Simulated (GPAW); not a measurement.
Al4C3 (R-3m) has these C sites:
A. atom 5: 6 Al at 2.17 Å (distorted octahedral, site symmetry -3m), then 2 Al at 3.20 Å and 6 C at 3.33 Å
B. atom 6: 1 Al at 1.90 Å, 3 Al at 1.94 Å and 1 Al at 2.22 Å (distorted trigonal bipyramidal, site symmetry 3m), then 3 C at 3.17 Å and 6 C at 3.33 Å

Their C K edges were computed (GPAW, LDA, full core hole (charged cell), 28-atom cell with 6.7 Å between holes, 3×3×3 k points, dipole transitions, Gaussian full width 0.9 eV up to 4 eV, rising linearly to 3.5 eV at 25 eV) and are given in random order.

On one photon-energy scale, from the lowest onset; each scaled to a mean of 1 over its first 20 eV.

| E (eV) | spectrum 1 | spectrum 2 |
| --- | --- | --- |
| -2.00 | 0.00 | 0.00 |
| -1.25 | 0.00 | 0.00 |
| -0.50 | 0.01 | 0.00 |
| 0.25 | 0.09 | 0.00 |
| 1.00 | 0.41 | 0.01 |
| 1.75 | 0.83 | 0.29 |
| 2.50 | 1.03 | 0.82 |
| 3.25 | 1.23 | 1.98 |
| 4.00 | 1.31 | 2.17 |
| 4.75 | 1.49 | 1.61 |
| 5.50 | 1.73 | 1.65 |
| 6.25 | 2.05 | 2.13 |
| 7.00 | 2.33 | 1.98 |
| 7.75 | 1.62 | 1.27 |
| 8.50 | 1.15 | 1.17 |
| 9.25 | 0.95 | 0.88 |
| 10.00 | 0.81 | 0.76 |
| 10.75 | 0.68 | 0.68 |
| 11.50 | 0.58 | 0.59 |
| 12.25 | 0.54 | 0.48 |
| 13.00 | 0.51 | 0.34 |
| 13.75 | 0.49 | 0.27 |
| 14.50 | 0.52 | 0.32 |
| 15.25 | 0.64 | 0.46 |
| 16.00 | 0.79 | 0.66 |
| 16.75 | 0.90 | 0.84 |
| 17.50 | 0.97 | 0.95 |
| 18.25 | 1.03 | 1.02 |
| 19.00 | 1.07 | 1.09 |
| 19.75 | 1.06 | 1.11 |
| 20.50 | 1.03 | 1.03 |
| 21.25 | 1.00 | 0.87 |
| 22.00 | 0.99 | 0.70 |
| 22.75 | 0.99 | 0.56 |
| 23.50 | 0.99 | 0.47 |
| 24.25 | 0.98 | 0.42 |
| 25.00 | 0.94 | 0.40 |
| 25.75 | 0.86 | 0.39 |
| 26.50 | 0.76 | 0.40 |
| 27.25 | 0.67 | 0.39 |

The database entry behind the starting cell is an old determination (1934), so it need not match the best structure at ambient conditions.

Q: Which spectrum belongs to which site?

Spectrum 1 is B (onset at +0.00 eV, maxima 6.8 eV (2.37) and 19.3 eV (1.07) above its own zero). Spectrum 2 is A (onset at +0.92 eV, maxima 2.7 eV (2.55), 5.7 eV (2.31) and 18.7 eV (1.11) above its own zero).

Measured cost of the runs behind these results (GPAW, LDA, Al4C3, cutoff 430 eV), all on 4 MPI ranks of Intel Xeon Platinum 8559C (Emerald Rapids), shared host:

| run | atoms | k-mesh | spectrum's k-mesh | empty bands | core hole | runs | wall time |
| --- | --- | --- | --- | --- | --- | --- | --- |
| SCF | 7 | 9×9×9 | – | – | – | 1 | 2.7 min |
| core-level spectrum | 28 | 3×3×3 | 3×3×3 | 192 | FCH | 2 | 5.1 min each |

[Hosts, paths, dates, database ids (printed as entryN), source tags and the programs' standing remarks are cut or masked in the printed files.]

[Lists of maxima count a maximum above −3 eV only where it reaches 4 % of the highest in the window and stands out from its surroundings by 2 % of it (1.5 % where it reaches 55 %); shoulders and weaker maxima are passed over, and of the rest the first, up to two pre-edge ones and the few strongest are named.]
